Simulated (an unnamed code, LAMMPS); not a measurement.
# Glassy B2O3 (130 atoms) in motion

Wanted: a short trajectory of glassy B2O3 (130 atoms) with its pair distributions.

Program: the unnamed code. Level of theory: Kohn-Sham DFT, revPBE, PAW (set soft_2), plane waves. Results are calculated unless marked as measured.

**What experiment says.** In-situ synchrotron X-ray diffraction of B2O3 glass under compression gave the average B-O distance from the total correlation function, which stays virtually unchanged from ambient pressure up to 5 GPa (“Nature of Structural Transformations in the B2O3 Glass under High   Pressure”, 2008, arxiv:0805.1828): nearest B–O distance 1.35 Å.

## (1) The starting structure

The cell holds 130 atoms: 52 B and 78 O. Cell: a = 11.864 Å, b = 11.864 Å, c = 11.864 Å, α = 90.0°, β = 90.0°, γ = 90.0°. 130 atoms (52 B, 78 O) placed at random at 1.8 g/cm³, melted at 3000 K for 20 ps at fixed volume with the Buckingham and Coulomb pair potential of Guillot and Sator (Geochim. Cosmochim. Acta 71, 1249 (2007)) with the boron terms of Wang et al. (J. Non-Cryst. Solids 498, 294 (2018)). Quenched from 3000 K to 300 K at 10 K/ps and fixed volume, held 5 ps.

What the set-up can't give: The quench rate of 10 K/ps far exceeds what a furnace or splat quench reaches, so expect more defects and frozen-in strain than in a real sample. The starting topology of bonds comes from the classical model. Sampling is at Γ alone, for a cell whose shortest periodic width is 12 Å.

## (2) The classical run that made the cell

A classical potential supplies the starting structure, since it reaches far longer times than DFT.

This step: classical MD, Buckingham and Coulomb pair potential of Guillot and Sator (Geochim. Cosmochim. Acta 71, 1249 (2007)) with the boron terms of Wang et al. (J. Non-Cryst. Solids 498, 294 (2018)) (LAMMPS 22 Jul 2025 - Update 4).

in.lmp

```
# melt-quench of B52O78
units metal
atom_style charge
boundary p p p
region box block 0 11.8637 0 11.8637 0 11.8637
create_box 2 box
mass 1 10.8100   # B
mass 2 15.9990   # O
create_atoms 1 random 52 725263 NULL overlap 1.5 maxtry 2000
create_atoms 2 random 78 725270 NULL overlap 1.5 maxtry 2000
pair_style buck/coul/long 9.0
pair_coeff * * 0.0 1.0 0.0
pair_coeff 1 2 206941.81 0.124 35.0018   # B-O
pair_coeff 2 2 9022.79 0.265 85.0921   # O-O
pair_coeff 1 1 484.40 0.35 0.0   # B-B
set type 1 charge 1.4175
set type 2 charge -0.945
kspace_style pppm 1.0e-4
neigh_modify delay 0 every 1 check yes
thermo_style custom step time temp pe press density
thermo_modify norm yes
timestep 0.001
thermo 100
min_style cg
minimize 1e-4 1e-4 200 2000
reset_timestep 0
velocity all create 3000 725264 mom yes dist gaussian
fix lim all nve/limit 0.05
fix lan all langevin 3000 3000 0.1 725265 zero yes
thermo 500
run 1000 post no
unfix lim
unfix lan
thermo 3333
fix md all nvt temp 3000 3000 0.1
run 20000 post no
unfix md
thermo 27000
fix md all nvt temp 3000 300 0.1
run 270000 post no
unfix md
thermo 2500
fix md all nvt temp 300 300 0.1
run 5000 post no
unfix md
write_dump all custom glass.dump id type xs ys zs modify sort id
```

Started as:

```
$ lmp -in in.lmp -log none -nocite
```

Numbers of over 12 decimals in the logs are rounded to 6 here.

Output:

```text
LAMMPS (22 Jul 2025 - Update 4)
Created orthogonal box = (0 0 0) to (11.8637 11.8637 11.8637)
Created 52 atoms
Created 78 atoms
PPPM initialization ...
  G vector (1/distance) = 0.32751863
  grid = 10 10 10
  estimated relative force accuracy = 5.9364587e-05
   Step          Time           Temp          PotEng         Press         Density
         0   0              0             -0.25002897     934413.71      1.8000196
        94   0.094          0             -11.539311     -20370.76       1.8000196
94 steps with 130 atoms
Minimization stats:
  Stopping criterion = energy tolerance
[... 17 lines left out ...]
[... 1 line left out ...]
20000 steps with 130 atoms
   Step          Time           Temp          PotEng         Press         Density
[... 12 lines left out ...]
270000 steps with 130 atoms
   Step          Time           Temp          PotEng         Press         Density
    291000   291            317.18138     -11.844824      3416.4354      1.8000196
    292500   292.5          288.21878     -11.835658     -2846.7889      1.8000196
    295000   295            292.32694     -11.839543     -2755.8905      1.8000196
    296000   296            341.43171     -11.840285      4884.7203      1.8000196
5000 steps with 130 atoms
```

## (3) Single point at the start

A single point comes first, to see the forces before anything moves.

input.yaml

```yaml
crystal:
  lattice:
    - [11.8637, 0.0, 0.0]
    - [0.0, 11.8637, 0.0]
    - [0.0, 0.0, 11.8637]
  atoms:
    - { symbol: B, position: [0.55678, 0.10415, 0.64547] }
    - { symbol: B, position: [0.64579, 0.15005, 0.09369] }
    - { symbol: B, position: [0.74057, 0.52758, 0.63647] }
    - { symbol: B, position: [0.94733, 0.17612, 0.72665] }
    - { symbol: B, position: [0.1222, 0.22354, 0.19738] }
    - { symbol: B, position: [0.60071, 0.44258, 0.24621] }
    - { symbol: B, position: [0.71471, 0.19284, 0.44703] }
    - { symbol: B, position: [0.6324, 0.70215, 0.72665] }
    - { symbol: B, position: [0.23427, 0.58908, 0.163] }
    - { symbol: B, position: [0.43525, 0.99114, 0.26619] }
    - { symbol: B, position: [0.1183, 0.66442, 0.46823] }
    - { symbol: B, position: [0.12883, 0.29452, 0.51113] }
    - { symbol: B, position: [0.49113, 0.2078, 0.83257] }
    - { symbol: B, position: [0.69678, 0.95233, 0.99598] }
    - { symbol: B, position: [0.72191, 0.76256, 0.36592] }
    - { symbol: B, position: [0.4769, 0.3047, 0.13792] }
    - { symbol: B, position: [0.99566, 0.47254, 0.44459] }
    - { symbol: B, position: [0.0818, 0.8877, 0.40235] }
    - { symbol: B, position: [0.74839, 0.96464, 0.45459] }
    - { symbol: B, position: [0.67873, 0.58415, 0.08143] }
    - { symbol: B, position: [0.04452, 0.70086, 0.10605] }
    - { symbol: B, position: [0.44592, 0.123, 0.45047] }
    - { symbol: B, position: [0.44836, 0.00105, 0.9055] }
    - { symbol: B, position: [0.59911, 0.9251, 0.75049] }
    - { symbol: B, position: [0.23501, 0.10239, 0.73242] }
    - { symbol: B, position: [0.524, 0.64742, 0.40812] }
    - { symbol: B, position: [0.24799, 0.32043, 0.71016] }
    - { symbol: B, position: [0.91024, 0.39973, 0.735] }
    - { symbol: B, position: [0.23743, 0.3998, 0.28873] }
    - { symbol: B, position: [0.94786, 0.48126, 0.94473] }
    - { symbol: B, position: [0.94203, 0.9777, 0.23481] }
    - { symbol: B, position: [0.26346, 0.88783, 0.99179] }
    [... 92 atom lines left out ...]
    - { symbol: O, position: [0.72319, 0.87712, 0.3821] }
    - { symbol: O, position: [0.6507, 0.87516, 0.07245] }
    - { symbol: O, position: [0.92066, 0.10032, 0.64353] }
    - { symbol: O, position: [0.65549, 0.26904, 0.51007] }
    - { symbol: O, position: [0.38566, 0.22396, 0.44368] }
    - { symbol: O, position: [0.13676, 0.9726, 0.46483] }
kpoints:
  mp_grid: { grid: [1, 1, 1] }
hamiltonian:
  xc: revpbe
scf:
  occupations: { method: fixed }
output:
  forces: true
```

Started as:

```
$ dft run input.yaml --threads 4 --pin off --max-ram 8192MiB --backend cpu --events-out ev --progress --plain --runs-dir out
```

Output:

```text
Engine: dft, aarch64-unknown-linux-gnu
Pseudopotentials: kind: paw
Pseudopotential: B, paw, valence charge 3, recommended cutoff 420 eV (normal), B.paw
Pseudopotential: O, paw, valence charge 6, recommended cutoff 420 eV (normal), O.paw
[... 5 lines on functional and potentials left out ...]
Crystal: 130 atoms, lattice volume = 1669.785 Å³
Basis set: ecut = 420 eV, 32675 PW (Γ), exchange–correlation on 160×160×160 points (8 copies of the dense FFT grid, shifted against one another)
Bands: 442, of which v1, the nominal top of the filled ones, is band 312 counted from 1 (311 counted from 0)
Symmetry: 1 space group operations
Space group: P1 (ITA 1), of the structure as read, at distance tolerance 1.2e-4 Å
k-points: 1
[... 7 lines on functional and potentials left out ...]
Initial density: superposition of atomic densities (neutral atoms: chi_scale 0, normalization atom), corrected by the library's trained network
Initial wavefunctions: pseudopotential atomic-orbital guess
Functional: x = revpbe(κ = 1.245, μ = 0.219515), c = pbe(β = 0.066725)
SCF iter   1: F=—  HF=-52604.821954 eV  |F-HF|=—  |Δ(HF+E_count)|=         —  Δρ=3.83e-3  dr2=1.65e-1  ethr=1.77e-3  ⟨swp⟩=5.0  Hψ=1426  notcnv=0  defer=127
preconditioner: auto → Resta (q_TF=auto, 2.316 Å⁻¹)  ε∞=2.8  [insulator: Δε(μ)=4.688 eV  Ē_g=16.782 eV  n_scr=364 (ndim 8)  ℏωp=22.7 eV  f_vac=0.241  ε∞_Penn≈2.8]
SCF iter   2: F=—  HF=-52604.861071 eV  |F-HF|=—  |Δ(HF+E_count)|=   3.91e-2  Δρ=1.98e-3  dr2=3.81e-2  ethr=2.64e-5  ⟨swp⟩=3.0  Hψ=654  notcnv=0  defer=128
SCF iter   3: F=—  HF=-52604.884089 eV  |F-HF|=—  |Δ(HF+E_count)|=   2.30e-2  Δρ=7.64e-4  dr2=9.25e-3  ethr=6.11e-6  ⟨swp⟩=4.0  Hψ=558  notcnv=0  defer=94
automatic band count: iteration 3 solves 408 bands in place of 442: the levels show a gap, and the empty bands left out lie too high to hold charge; the band table lists the bands solved (type scf.n_extra_bands for more)
SCF iter   4: F=—  HF=-52604.884991 eV  |F-HF|=—  |Δ(HF+E_count)|=   9.03e-4  Δρ=1.73e-4  dr2=5.98e-4  ethr=1.48e-6  ⟨swp⟩=2.0  Hψ=573  notcnv=0  defer=94
SCF iter   5: F=—  HF=-52604.885299 eV  |F-HF|=—  |Δ(HF+E_count)|=   3.08e-4  Δρ=1.04e-4  dr2=1.42e-4  ethr=9.58e-8  ⟨swp⟩=2.0  Hψ=631  notcnv=0  defer=94
SCF iter   6: F=—  HF=-52604.885282 eV  |F-HF|=—  |Δ(HF+E_count)|=   1.64e-5  Δρ=2.98e-5  dr2=1.31e-5  ethr=2.28e-8  ⟨swp⟩=2.0  Hψ=629  notcnv=0  defer=93
SCF iter   7: F=—  HF=-52604.885070 eV  |F-HF|=—  |Δ(HF+E_count)|=   2.12e-4  Δρ=7.67e-6  dr2=1.02e-6  ethr=2.09e-9  ⟨swp⟩=2.0  Hψ=720  notcnv=0  defer=93
SCF iter   8: F=—  HF=-52604.885070 eV  |F-HF|=—  |Δ(HF+E_count)|=   3.57e-7  Δρ=5.21e-6  dr2=3.59e-7  ethr=1.63e-10  ⟨swp⟩=2.0  Hψ=629  notcnv=0  defer=93
SCF iter   9: F=-52604.885070 eV  HF=-52604.885070 eV  |F-HF|=2.24e-8  |Δ(HF+E_count)|=   9.48e-8  Δρ=1.21e-6  dr2=2.28e-8  ethr=1.60e-11  ⟨swp⟩=2.0  Hψ=1286  notcnv=0
SCF 1 converged in 9 iterations: F = -52604.885070 eV  dr2 = 2.28e-8
  greatest PAW one-centre occupation: 0.862 electrons in one spin orbital (limit 2), on the O atom at site 126 (counted from 0), in its partial waves of l = 0
SCF converged after 9 iterations
Free energy (F): -52604.885070 eV
Harris-Foulkes:  -52604.885070 eV  (|F-HF|=2.24e-8)
Internal energy: -52604.885070 eV  (E = F + TS)
E sigma→0 (E₀):  -52604.885070 eV
Fermi energy:    0.883577 eV
--- Per-component energies (eV) ---
  E_band       = -4392.186492
  E_kinetic    = 16168.181715
  E_local      = -50415.498751  (includes V_loc(G=0)·N_el)
  E_nonlocal   = 4285.164974
  E_hartree    = 18858.336167
  E_xc         = -7338.675626
  E_vxc        = -9184.215461  (∫ρ·V_xc dr)
  E_paw        = -16603.105430  (= ΣΔE_a)
  E_vpaw       = -2962.692230  (= ΣTr[D̂ρ^β])
  E_aug_tail   = 0.198607  (compensation charges beyond the density's cutoff)
  E_ewald      = -17557.816709
  E_core_change = -1.670017  (= ΣΔE_core)
  E_smearing   = -0.000000  (= −TS)
  E_closure    = -0.000000  (closes the sum)
  Σ components = -52604.885070   (vs F -52604.885070, Δ=0.00e0)
--- Forces (eV/Å), atoms counted from 1 ---
  atom   1  B     -2.20642412     0.32958203     1.24022517
  atom   2  B     -0.20062879    -0.52974942     0.35123871
  atom   3  B     -1.02342122    -1.83023363     1.26469628
  atom   4  B      1.13940712     0.34896469     0.27993212
  atom   5  B      0.37334557     1.31081672    -0.29897325
  atom   6  B      1.52687192    -0.17051067    -2.51211101
  atom   7  B     -0.25467757    -1.93644744    -0.77094549
  atom   8  B     -0.31607178    -0.68237263     1.12851093
  atom   9  B     -0.77114189    -0.49818835     1.38702767
  atom  10  B     -1.19235592     0.92368703    -0.07624827
  atom  11  B      1.10200301     0.15669376     0.37618899
  atom  12  B      0.69971183     1.04502004     2.03830078
  atom  13  B     -1.05868638    -0.07689035     0.39771058
  atom  14  B     -0.96318234     0.67744337     0.45002715
[...]
atom 129  O     -0.26426987     0.78063554    -0.69777518
  atom 130  O     -0.01146353     0.32329445    -0.18128525
  max |Σ_I F_I| component: 6.48e-5 eV/Å
```

It took 18 s on 4 threads of Arm Neoverse V1, shared host; peak memory 1.9 GiB; 68 s of CPU time.

Reading the cycles: dr2 is the Hartree energy of the density residual (eV), the measure of convergence; HF is the Harris–Foulkes estimate of the energy, which meets the free energy F at convergence.

Read from the output:

```
free energy            : -52604.8851 eV
free energy per atom   : -404.6530 eV/atom
SCF cycles             : 9
r.m.s. force component : 0.8792 eV/Å
longest force          : 3.657 eV/Å
Fermi energy           : 0.8836 eV
```

The r.m.s. force component of 0.88 eV/Å sets the starting point.

Length of the force by element:

```
element  coordination  atoms  mean length of the force (eV/Å)  spread  least  most
      B           all     52                             1.73   0.831  0.240  3.66
      O           all     78                             1.10   0.438  0.187  2.51
```

(Continued in part 2 of 3.)

[Logs are printed without paths, hosts, clocks, repeated set-up lines and the standing remarks that a program may print on its own settings, such as how far it seeks lower states.]

[Hosts, paths, dates, database ids (printed as entryN), source tags and the programs' standing remarks are cut or masked in the printed files.]
